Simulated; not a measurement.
# CuI (Marshite, F-43m): cost and accuracy of phonon frequencies, part 2 of 3

Wanted: the same phonon run on CuI (Marshite, F-43m) at several levels of theory.

DFT LDA, scalar-relativistic, plane waves, PAW; PAW set soft_1 (the session's first sound run).

So far. Step 3 (Bringing the structure to rest): Little changed from the start: no atom moved by 0.005 Å and no cell edge by 0.1 %.

The database entry behind the starting cell differs from later determinations by our own check (about 0.15 % long (mineral sample)), so it need not match the best structure at ambient conditions.

## Step 4: Relaxing to small forces for the phonons, k-mesh 8×8×8

Phonons need a cell at rest on their own settings, so the relaxation is repeated with tight tolerances on forces and stress, using the mesh and the filling of the phonon run that follows.

input.yaml

```yaml
crystal:
  lattice:
    - [0.0, 2.9306765916, 2.9306765916]
    - [2.9306765916, 0.0, 2.9306765916]
    - [2.9306765916, 2.9306765916, 0.0]
  atoms:
    - { symbol: Cu, position: [0.25, 0.25, 0.25] }
    - { symbol: I, position: [0.0, 0.0, 0.0] }
kpoints:
  mp_grid: { grid: [8, 8, 8] }
hamiltonian:
  xc: lda
  pseudopotentials: { kind: paw, paw: { folder: soft_1 }, xc_functional: pbe }
scf:
  occupations: { method: fixed }
output:
  forces: true
  stress: true
  eigenvalues: true
  write_density: true
  write_potential: true
  elf: true
  volumetric_format: npy
relax:
  adjacent_minimum: "off"
  f_tol: 0.001
  max_steps: 60
  cell: { stress_tol: 0.01 }
```

Run with:

```bash
dft run input.yaml --threads 8 --pin off --max-ram 16384MiB --backend cpu --events-out ev --progress --plain --runs-dir out
```

Numbers of over 12 decimals in the logs are rounded to 6 here.

Output:

```text
[...]
Crystal: 2 atoms, lattice volume = 50.342 Å³
Basis set: ecut = 420 eV, 941 PW (Γ)
Bands: 22, of which v1, the nominal top of the filled ones, is band 18 counted from 1 (17 counted from 0)
Symmetry: 24 space group operations
[...]
k-points: 29 of 512 (time reversal used)
[...]
k-point 28: bands = [... 14 lower, 6.8705, 7.0400, 7.2519, 7.6632, 13.8909, 14.1475, 15.3615, 15.5671]
--- Relaxed structure (1 steps of the walk, 1 accepted, 1 SCFs on fresh bases) ---
[...]
cell:  # Å, volume = 50.3424 Å³
    - [0.0, 2.9306765916, 2.9306765916]
    - [2.9306765916, 0.0, 2.9306765916]
    - [2.9306765916, 2.9306765916, 0.0]
  atoms:
    - { symbol: Cu, position: [0.25, 0.25, 0.25] }
    - { symbol: I, position: [0.0, 0.0, 0.0] }
[key lines of the parts left out:]
SCF converged after 7 iterations
Free energy (F): -13911.885425 eV
Fermi energy:    9.308436 eV
P = ⅓ Tr σ = -0.0064 GPa (-0.064 kbar)
```

Wall time 1.3 s (8 threads of AMD EPYC 7B13 (Zen 3), shared host); peak memory 0.5 GiB.

Little changed from the start: no atom moved by 0.005 Å and no cell edge by 0.1 %.

This step gave:

- pressure: -0.006429 GPa

ELF in the ac plane of a cell with a along [110], b along [-110] and c along [001] of the cube at fractional y = 0.000, with atoms of Cu and I within 0.2 Å of it. It is the smooth field of the valence electrons, not physical close to the nuclei.

Values, 9 rows by 16 columns, each cell a mean:
```
0.32 0.53 0.52 0.20 0.17 0.39 0.60 0.35 0.32 0.53 0.52 0.20 0.17 0.39 0.60 0.35
0.62 0.55 0.21 0.22 0.28 0.17 0.44 0.63 0.62 0.55 0.21 0.22 0.28 0.17 0.44 0.63
0.30 0.22 0.17 0.29 0.39 0.18 0.19 0.28 0.30 0.22 0.17 0.29 0.39 0.18 0.19 0.28
0.04 0.10 0.17 0.17 0.16 0.17 0.13 0.05 0.04 0.10 0.17 0.17 0.16 0.17 0.13 0.05
0.01 0.03 0.08 0.12 0.13 0.10 0.05 0.02 0.01 0.03 0.08 0.12 0.13 0.10 0.05 0.02
0.05 0.03 0.03 0.04 0.04 0.03 0.03 0.05 0.05 0.03 0.03 0.04 0.04 0.03 0.03 0.05
0.43 0.30 0.10 0.02 0.01 0.06 0.23 0.41 0.43 0.30 0.10 0.02 0.01 0.06 0.23 0.41
0.57 0.63 0.46 0.10 0.05 0.33 0.61 0.59 0.57 0.63 0.46 0.10 0.05 0.33 0.61 0.59
0.33 0.48 0.62 0.24 0.16 0.53 0.57 0.31 0.33 0.48 0.62 0.24 0.16 0.53 0.57 0.31
```
Columns run along a (8.3 Å), rows up along c (5.9 Å), edges of the conventional cell, whose origin can differ from the input's. Atoms in or near the plane, at fractional coordinates: Cu at (0.75, 0.75), Cu at (0.25, 0.75), I at (0.50, 0.00), I at (0.00, 0.00).

Electrostatic potential energy in the ac plane of a cell with a along [110], b along [-110] and c along [001] of the cube at fractional y = 0.000, with atoms of Cu and I within 0.2 Å of it. With pseudopotentials it is smooth inside the atoms' cores, unlike the true potential.

Ten even steps from '0' (-45 eV) to '9' (14 eV), each cell a mean:
```
73389999834762689998626
23687667862224787678742
57874114887568862026876
99971001799999840004899
99972002799999850005899
99986336899999974247999
99999889999999998889999
99999999999999999999999
99999999999999999999999
99999999999999999999999
99999999999999999999999
99999999999999999999999
88999999998889999999998
35799999975346899999864
42589999842433799999723
94389999735972599998527
```
Columns run along a (8.3 Å; values clipped at the 3rd and 97th percentile), rows up along c (5.9 Å), edges of the conventional cell, whose origin can differ from the input's. Atoms in or near the plane, at fractional coordinates: Cu at (0.75, 0.75), Cu at (0.25, 0.75), I at (0.50, 0.00), I at (0.00, 0.00).

Valence density in the ac plane of a cell with a along [110], b along [-110] and c along [001] of the cube at fractional y = 0.000, with atoms of Cu and I within 0.2 Å of it. It is the smooth field of the valence electrons, not physical close to the nuclei.

Ten steps, logarithmic in the rise over the least value, from '_' (0 e/Å³) to '@' (58 e/Å³), each cell a mean:
```
**++::..________..::++****--..__________..==**
==--......::::......--==--::......::......::==
........--****--..............::++**==........
______..++@@@@++..____________--##@@##--______
______..==%%%%==..____________::**%%**::______
________::====::______________..--==--..______
__________....____________________..__________
______________________________________________
______________________________________________
______________________________________________
______________________________________________
______________________________________________
..____________________....__________________..
::....____________....::::..______________..::
++==..____________..==++++::..__________..--++
**++::..________..::++****==..__________..==**
```
Columns run along a (8.3 Å), rows up along c (5.9 Å), edges of the conventional cell, whose origin can differ from the input's. Atoms in or near the plane, at fractional coordinates: Cu at (0.75, 0.75), Cu at (0.25, 0.75), I at (0.50, 0.00), I at (0.00, 0.00).

The forces vanish by symmetry and the pressure is -0.006 GPa, within the tolerances set. The cell now holds 25.17 Å³/atom.

## Step 5: A first phonon run

The phonons are first tried on the mesh that the gap suggested.

input.yaml, the sections that differ from step 4:

```yaml
output:
  eigenvalues: true
phonons:
  method: dfpt
  dielectric: true
  rigid_motions: translations
  raman: true
# crystal, kpoints, hamiltonian, scf: as in step 4
# relax: removed
```

Output:

```text
[...]
Crystal: 2 atoms, lattice volume = 50.342 Å³
Basis set: ecut = 420 eV, 941 PW (Γ), exchange–correlation on 60×60×60 points (8 copies of the dense FFT grid, shifted against one another)
Bands: 22, of which v1, the nominal top of the filled ones, is band 18 counted from 1 (17 counted from 0)
Symmetry: 24 space group operations
k-points: 95 of 512 (irreducible under 4 space group operations, time reversal used)
[...]
ω (cm⁻¹)  modes    IR ((D/Å)²/amu)  static Raman (Å⁴/amu)  depolarisation
        155.26      2             1.0050                35.9737           0.750
        165.01      1             0.5025                20.7276           0.750
  optical modes at Γ + LO–TO along q̂ = [0.0000, 0.0000, 1.0000]:
      ω (cm⁻¹)  modes    IR ((D/Å)²/amu)  static Raman (Å⁴/amu)  depolarisation
        155.26      2             1.0050                35.9737           0.750
        165.01      1             0.5025                20.7276           0.750
[key lines of the parts left out:]
SCF converged after 11 iterations
Free energy (F): -13911.885425 eV
Fermi energy:    9.308436 eV
```

Wall time 49 s (8 threads); peak memory 1.3 GiB; 5.8 min of CPU time.

Numbers from this step:

* sum-rule residual before enforcement: 4.89e-5 eV/Å²
* miss of the charge sum rule: 7.31e-4 e
* estimated error of the dielectric tensor: 0.02394
* estimated error of the Born charges: 0.01989 e
* point group: -43m
* highest optical mode at the zone centre (no LO-TO term): 155.3 cm⁻¹
* lowest optical zone-centre mode: 155.3 cm⁻¹
* mean high-frequency dielectric constant: 6.819
* largest Born charge (third of the trace): 0.9603 e
* mean static dielectric constant: 7.702
* top of the zone-centre spectrum with the field: 165.0 cm⁻¹

The highest optical mode at Γ without the field comes at 155.3 cm⁻¹, but the log warns of the mesh: “the force constants stand on the 8×8×8 k-mesh, whose period is 12.36 times the interband length at k = (0.0000, 0.0000, 0.0000), direct gap 1.225 eV, under 14: take them and everything formed from them as unconverged”.

## Step 6: Tight relaxation, k-mesh 12×12×12

The k mesh is raised to 12×12×12 since a zone-centre run on the first mesh warned that it was too coarse for the force constants, and the cell is relaxed again on it.

input.yaml, the sections that differ from step 5:

```yaml
kpoints:
  mp_grid: { grid: [12, 12, 12] }
output:
  forces: true
  stress: true
  eigenvalues: true
relax:
  adjacent_minimum: "off"
  f_tol: 0.001
  max_steps: 60
  cell: { stress_tol: 0.01 }
# crystal, hamiltonian, scf: as in step 5
# phonons: removed
```

Output:

```text
[...]
Crystal: 2 atoms, lattice volume = 50.342 Å³
Basis set: ecut = 420 eV, 941 PW (Γ)
Bands: 22, of which v1, the nominal top of the filled ones, is band 18 counted from 1 (17 counted from 0)
Symmetry: 24 space group operations
[...]
k-points: 72 of 1728 (time reversal used)
[...]
k-point 71: bands = [... 14 lower, 6.8701, 7.0396, 7.2515, 7.6629, 13.8907, 14.1472, 15.3614, 15.5670]
--- Relaxed structure (1 steps of the walk, 1 accepted, 1 SCFs on fresh bases) ---
[...]
cell:  # Å, volume = 50.3424 Å³
    - [0.0, 2.9306765916, 2.9306765916]
    - [2.9306765916, 0.0, 2.9306765916]
    - [2.9306765916, 2.9306765916, 0.0]
  atoms:
    - { symbol: Cu, position: [0.25, 0.25, 0.25] }
    - { symbol: I, position: [0.0, 0.0, 0.0] }
[key lines of the parts left out:]
SCF converged after 7 iterations
Free energy (F): -13911.885871 eV
Fermi energy:    9.308010 eV
P = ⅓ Tr σ = -0.0096 GPa (-0.096 kbar)
```

The job ended after 2.2 s (8 threads; peak memory 0.55 GiB; 14 s of CPU time).

Little changed from the start: no atom moved by 0.005 Å and no cell edge by 0.1 %.

Numbers from this step:

```
pressure : -0.009626 GPa
```

The forces vanish by symmetry and the pressure is -0.010 GPa, within the tolerances set. The cell now holds 25.17 Å³/atom.

## Step 7: Phonons at this level, level LDA, PAW; PAW set soft 1

Phonons at the base level, against which the other rungs are read.

input.yaml, as its differences from that of step 6:

```diff
@@ -16,9 +16,7 @@
 output:
-  forces: true
-  stress: true
   eigenvalues: true
-relax:
-  adjacent_minimum: "off"
-  f_tol: 0.001
-  max_steps: 60
-  cell: { stress_tol: 0.01 }
+phonons:
+  method: dfpt
+  dielectric: true
+  rigid_motions: translations
+  raman: true
```

Output:

```text
[...]
Crystal: 2 atoms, lattice volume = 50.342 Å³
Basis set: ecut = 420 eV, 941 PW (Γ), exchange–correlation on 60×60×60 points (8 copies of the dense FFT grid, shifted against one another)
Bands: 22, of which v1, the nominal top of the filled ones, is band 18 counted from 1 (17 counted from 0)
Symmetry: 24 space group operations
k-points: 280 of 1728 (irreducible under 4 space group operations, time reversal used)
[...]
SCF iter   1: F=—  HF=-13912.748431 eV  |F-HF|=—  |Δ(HF+E_count)|=         —  Δρ=7.72e-2  dr2=3.23e0  ethr=3.10e-3  ⟨swp⟩=4.9  Hψ=23697  notcnv=0  defer=537
[...]
SCF iter  11: F=-13911.885871 eV  HF=-13911.885871 eV  |F-HF|=0.00e0  |Δ(HF+E_count)|=  3.46e-11  Δρ=4.78e-8  dr2=1.22e-12  ethr=1.00e-12  ⟨swp⟩=11.3  Hψ=41108  notcnv=0
SCF 1 converged in 11 iterations: F = -13911.885871 eV  dr2 = 1.22e-12
[...]
NSCF: frozen V_eff on 1 k-points
[...]
Bands: 19, of which v1, the nominal top of the filled ones, is band 18 counted from 1 (17 counted from 0)
k-points: 182
[...]
Eigensolver: Dense (182 Hₖ)
SCF iter   1: F=—  HF=-13911.881074 eV  |F-HF|=—  |Δ(HF+E_count)|=         —  Δρ=1.64e-4  dr2=3.84e-6  ethr=1.00e-1
[...]
SCF iter   6: F=-13911.881074 eV  HF=-13911.881074 eV  |F-HF|=3.64e-12  |Δ(HF+E_count)|=  6.00e-11  Δρ=2.05e-7  dr2=1.17e-11  ethr=4.59e-12
SCF 1 converged in 6 iterations: F = -13911.881074 eV  dr2 = 1.17e-11
[...]
SCF converged after 11 iterations
Free energy (F): -13911.885871 eV
[...]
Internal energy: -13911.885871 eV  (E = F + TS)
E sigma→0 (E₀):  -13911.885871 eV
Fermi energy:    9.308010 eV
[...]
--- Band table (eV; the first three rows and the last of 280) ---
  k-point 0: bands = [... 14 lower, 6.9415, 9.3080, 9.3080, 9.3080, 10.5333, 14.0728, 14.0728, 14.0728]
  k-point 1: bands = [... 14 lower, 6.9375, 8.8581, 9.2376, 9.2376, 10.9819, 14.0037, 14.1938, 14.1938]
  k-point 2: bands = [... 14 lower, 6.9298, 8.2021, 9.0580, 9.0580, 11.4988, 14.1721, 14.4716, 14.4716]
  k-point 279: bands = [... 14 lower, 6.8701, 7.0396, 7.2515, 7.6629, 13.8907, 14.1472, 15.3614, 15.5670]
[...]
ASR residual: 5.730e-5 → 0.000e0 eV/Å²; symmetrization residual: 1.169e-5 eV/Å²
  ASR residual per site (eV/Å²): 2.82e-5 5.73e-5
  Γ frequencies (cm⁻¹): 0.00 0.00 0.00 155.30 155.30 155.30
  ε∞ (high-frequency dielectric tensor):
        6.818457    -0.000000     0.000000
       -0.000000     6.818457     0.000000
        0.000000     0.000000     6.818457
  ε⁰ (static dielectric tensor: ions relaxed, cell fixed):
        7.701319    -0.000000    -0.000000
       -0.000000     7.701319     0.000000
       -0.000000     0.000000     7.701319
  ε⁰ − ε∞ (ionic part):
        0.882861     0.000000    -0.000000
        0.000000     0.882861     0.000000
       -0.000000     0.000000     0.882861
[...]
Born effective charges Z* (e; rows j = field, columns β = displacement):
    site 0:
         0.96041   -0.00000   -0.00000
         0.00000    0.96041    0.00000
        -0.00000    0.00000    0.96041
    site 1:
        -0.96041    0.00000    0.00000
        -0.00000   -0.96041   -0.00000
         0.00000   -0.00000   -0.96041
  Z* charge neutrality: 8.710e-4 e pre-enforcement
[...]
optical modes at Γ without the LO–TO term, one row a degenerate level:
      ω (cm⁻¹)  modes    IR ((D/Å)²/amu)  static Raman (Å⁴/amu)  depolarisation
        155.30      3             1.5077                53.9606           0.750
  optical modes at Γ + LO–TO along q̂ = [1.0000, 0.0000, 0.0000]:
      ω (cm⁻¹)  modes    IR ((D/Å)²/amu)  static Raman (Å⁴/amu)  depolarisation
        155.30      2             1.0051                35.9737           0.750
        165.05      1             0.5026                20.7278           0.750
  optical modes at Γ + LO–TO along q̂ = [0.0000, 1.0000, 0.0000]:
      ω (cm⁻¹)  modes    IR ((D/Å)²/amu)  static Raman (Å⁴/amu)  depolarisation
        155.30      2             1.0051                35.9737           0.750
        165.05      1             0.5026                20.7278           0.750
  optical modes at Γ + LO–TO along q̂ = [0.0000, 0.0000, 1.0000]:
      ω (cm⁻¹)  modes    IR ((D/Å)²/amu)  static Raman (Å⁴/amu)  depolarisation
        155.30      2             1.0051                35.9737           0.750
        165.05      1             0.5026                20.7278           0.750
```

It took 2.2 min on 8 threads; peak memory 2.1 GiB.

Numbers from this step:

```yaml
sum_rule_residual_before_enforcement: 5.73e-5 eV/Å²
miss_of_the_charge_sum_rule: 8.71e-4 e
estimated_error_of_the_dielectric_tensor: 0.01814
estimated_error_of_the_born_charges: 0.02003 e
largest_born_charge_third_of_the_trace: 0.9604 e
mean_static_dielectric_constant: 7.701
top_of_the_zone_centre_spectrum_with_the_field: 165.1 cm⁻¹
```

Without the LO-TO term. Patterns of degenerate modes are one choice out of their space. Modes at Γ, with each element's share of the kinetic energy:

| mode | frequency (cm⁻¹) | symmetry | Cu % | I % |
| --- | --- | --- | --- | --- |
| 1 | 0.0 | acoustic | 33 | 67 |
| 2 | 0.0 | acoustic | 33 | 67 |
| 3 | 0.0 | acoustic | 33 | 67 |
| 4 | 155.3 | T2 | 67 | 33 |
| 5 | 155.3 | T2 | 67 | 33 |
| 6 | 155.3 | T2 | 67 | 33 |

Displacements in mode 6 (155.3 cm⁻¹), the largest set to 1:
```
Cu1  0.00  0.00  1.00
I2   0.00  0.00 -0.50
```

Optical modes at the zone centre, without and with the macroscopic field of the longitudinal modes; each column is sorted by frequency, so a row need not hold one and the same mode. Modes with and without the field, by row:

| rank among optical modes | no field (cm⁻¹) | q along (1, 0, 0) (cm⁻¹) |
| --- | --- | --- |
| 1 | 155.3 | 155.3 |
| 2 | 155.3 | 155.3 |
| 3 | 155.3 | 165.1 |

High-frequency dielectric tensor:

```
6.82 0.00 0.00
0.00 6.82 0.00
0.00 0.00 6.82
```

Born charge (rows field, columns displacement) (e), principal values of the symmetric part by kind of site:

| atom | atoms with these values | low | middle | high | mean |
| --- | --- | --- | --- | --- | --- |
| Cu1 | 1 | 0.9604 | 0.9604 | 0.9604 | 0.9604 |
| I2 | 1 | -0.9604 | -0.9604 | -0.9604 | -0.9604 |

In full for I2:

```
-0.9604  0.0000  0.0000
 0.0000 -0.9604  0.0000
 0.0000  0.0000 -0.9604
```

Transverse modes. Infrared lines, with heights relative to the strongest:

| position (cm⁻¹) | label | relative intensity |
| --- | --- | --- |
| 155 | T2 | 100 |

Activity x (w_L - w)^4 (n + 1)/w, 532 nm, 300 K; the tensors are static ones, while 532 nm light lies above the computed direct gap, where resonance would change the heights; modes without the macroscopic field alone. Lines of the Raman spectrum (strongest = 100):

| position (cm⁻¹) | label | relative intensity |
| --- | --- | --- |
| 155 | T2 | 100 |

The highest optical mode at Γ without the field is now 155.3 cm⁻¹, +0.0 cm⁻¹ against the first mesh.

The highest mode in this list at Γ, 155.3 cm⁻¹, has its largest share on Cu (67 % of the kinetic energy). The high-frequency dielectric tensor is isotropic, 6.82.

## Step 8: Relaxation at the next level, level PBE, PAW; PAW set soft 1

PBE is the common GGA; it tends to give cells a little large. The cell is relaxed at this level first, starting from the base cell; the level goes from LDA, PAW; PAW set soft_1 to PBE, PAW; PAW set soft_1.

This step: DFT PBE, scalar-relativistic, plane waves, PAW; PAW set soft_1.

input.yaml, the sections that differ from step 7:

```yaml
hamiltonian:
  xc: pbe
  pseudopotentials: { kind: paw, paw: { folder: soft_1 } }
output:
  forces: true
  stress: true
  eigenvalues: true
relax:
  adjacent_minimum: "off"
  f_tol: 0.001
  max_steps: 60
  cell: { stress_tol: 0.01 }
# crystal, kpoints, scf: as in step 7
# phonons: removed
```

Output:

```text
[...]
Crystal: 2 atoms, lattice volume = 50.342 Å³
Basis set: ecut = 420 eV, 941 PW (Γ), exchange–correlation on 60×60×60 points (8 copies of the dense FFT grid, shifted against one another)
Bands: 22, of which v1, the nominal top of the filled ones, is band 18 counted from 1 (17 counted from 0)
Symmetry: 24 space group operations
[...]
k-points: 72 of 1728 (time reversal used)
[...]
k-point 71: bands = [... 14 lower, 6.1683, 6.2969, 6.4624, 6.8001, 12.4906, 12.6864, 14.0376, 14.4221]
--- Relaxed structure (5 steps of the walk, 5 accepted, 2 SCFs on fresh bases) ---
[...]
cell:  # Å, volume = 56.1232 Å³
    - [0, 3.038814, 3.038814]
    - [3.038814, 0, 3.038814]
    - [3.038814, 3.038814, 0]
  atoms:
    - { symbol: Cu, position: [0.25, 0.25, 0.25] }
    - { symbol: I, position: [0, 0, 0] }
[key lines of the parts left out:]
SCF converged after 9 iterations
Free energy (F): -14138.480778 eV
Fermi energy:    8.033386 eV
P = ⅓ Tr σ = -0.0005 GPa (-0.005 kbar)
```

Elapsed: 6.9 s, on 8 threads; peak memory 0.59 GiB.

Step by step:

| step | energy less that of the first step (eV) | largest force component (eV/Å) | pressure (GPa) | volume (Å³) |
| --- | --- | --- | --- | --- |
| 1 | 0.0000 | 0.0000 | 5.65 | 50.34 |
| 2 | -0.0879 | 0.0000 | 0.64 | 55.28 |
| 3 | -0.0893 | 0.0000 | 0.13 | 55.98 |
| 4 | -0.0893 | 0.0000 | 0.00 | 56.16 |
| 5* | -0.0911 | 0.0000 | -0.03 | 56.16 |
| 6 | -0.0911 | 0.0000 | 0.00 | 56.12 |
| 7* | -0.0911 | 0.0000 | 0.00 | 56.12 |

Relaxation steps marked * repeat the geometry before them on a plane-wave basis chosen anew for their cell, so energy and pressure can jump there.

The run keeps the 24 symmetry operations that it works with, so distortions that break them were not tested.

| conventional cell, symmetrised | before | after | change |
| --- | --- | --- | --- |
| a (Å) | 5.861 | 6.078 | +3.7 % |
| b (Å) | 5.861 | 6.078 | +3.7 % |
| c (Å) | 5.861 | 6.078 | +3.7 % |
| volume (Å³/atom) | 25.17 | 28.06 | +11.5 % |

The relaxed structure:

```xyz
2
Lattice="0.0000 3.0388 3.0388 3.0388 0.0000 3.0388 3.0388 3.0388 0.0000" Properties=species:S:1:pos:R:3 pbc="T T T"
Cu    1.5194    1.5194    1.5194
I     0.0000    0.0000    0.0000
```

This step gave:

* pressure: -4.72e-4 GPa
* gap on the k-mesh: 1.100 eV
* volume per atom: 28.06 Å³
* direct gap on mesh: 1.100 eV

The volume is 28.06 Å³/atom, +11.5 % against the base level.

The cell grew by 11.5 % in volume.

(Continued in part 3 of 3.)

[Logs are printed without paths, hosts, clocks, repeated set-up lines and the standing remarks that a program may print on its own settings, such as how far it seeks lower states.]

[Hosts, paths, dates, database ids (printed as entryN), source tags and the programs' standing remarks are cut or masked in the printed files.]
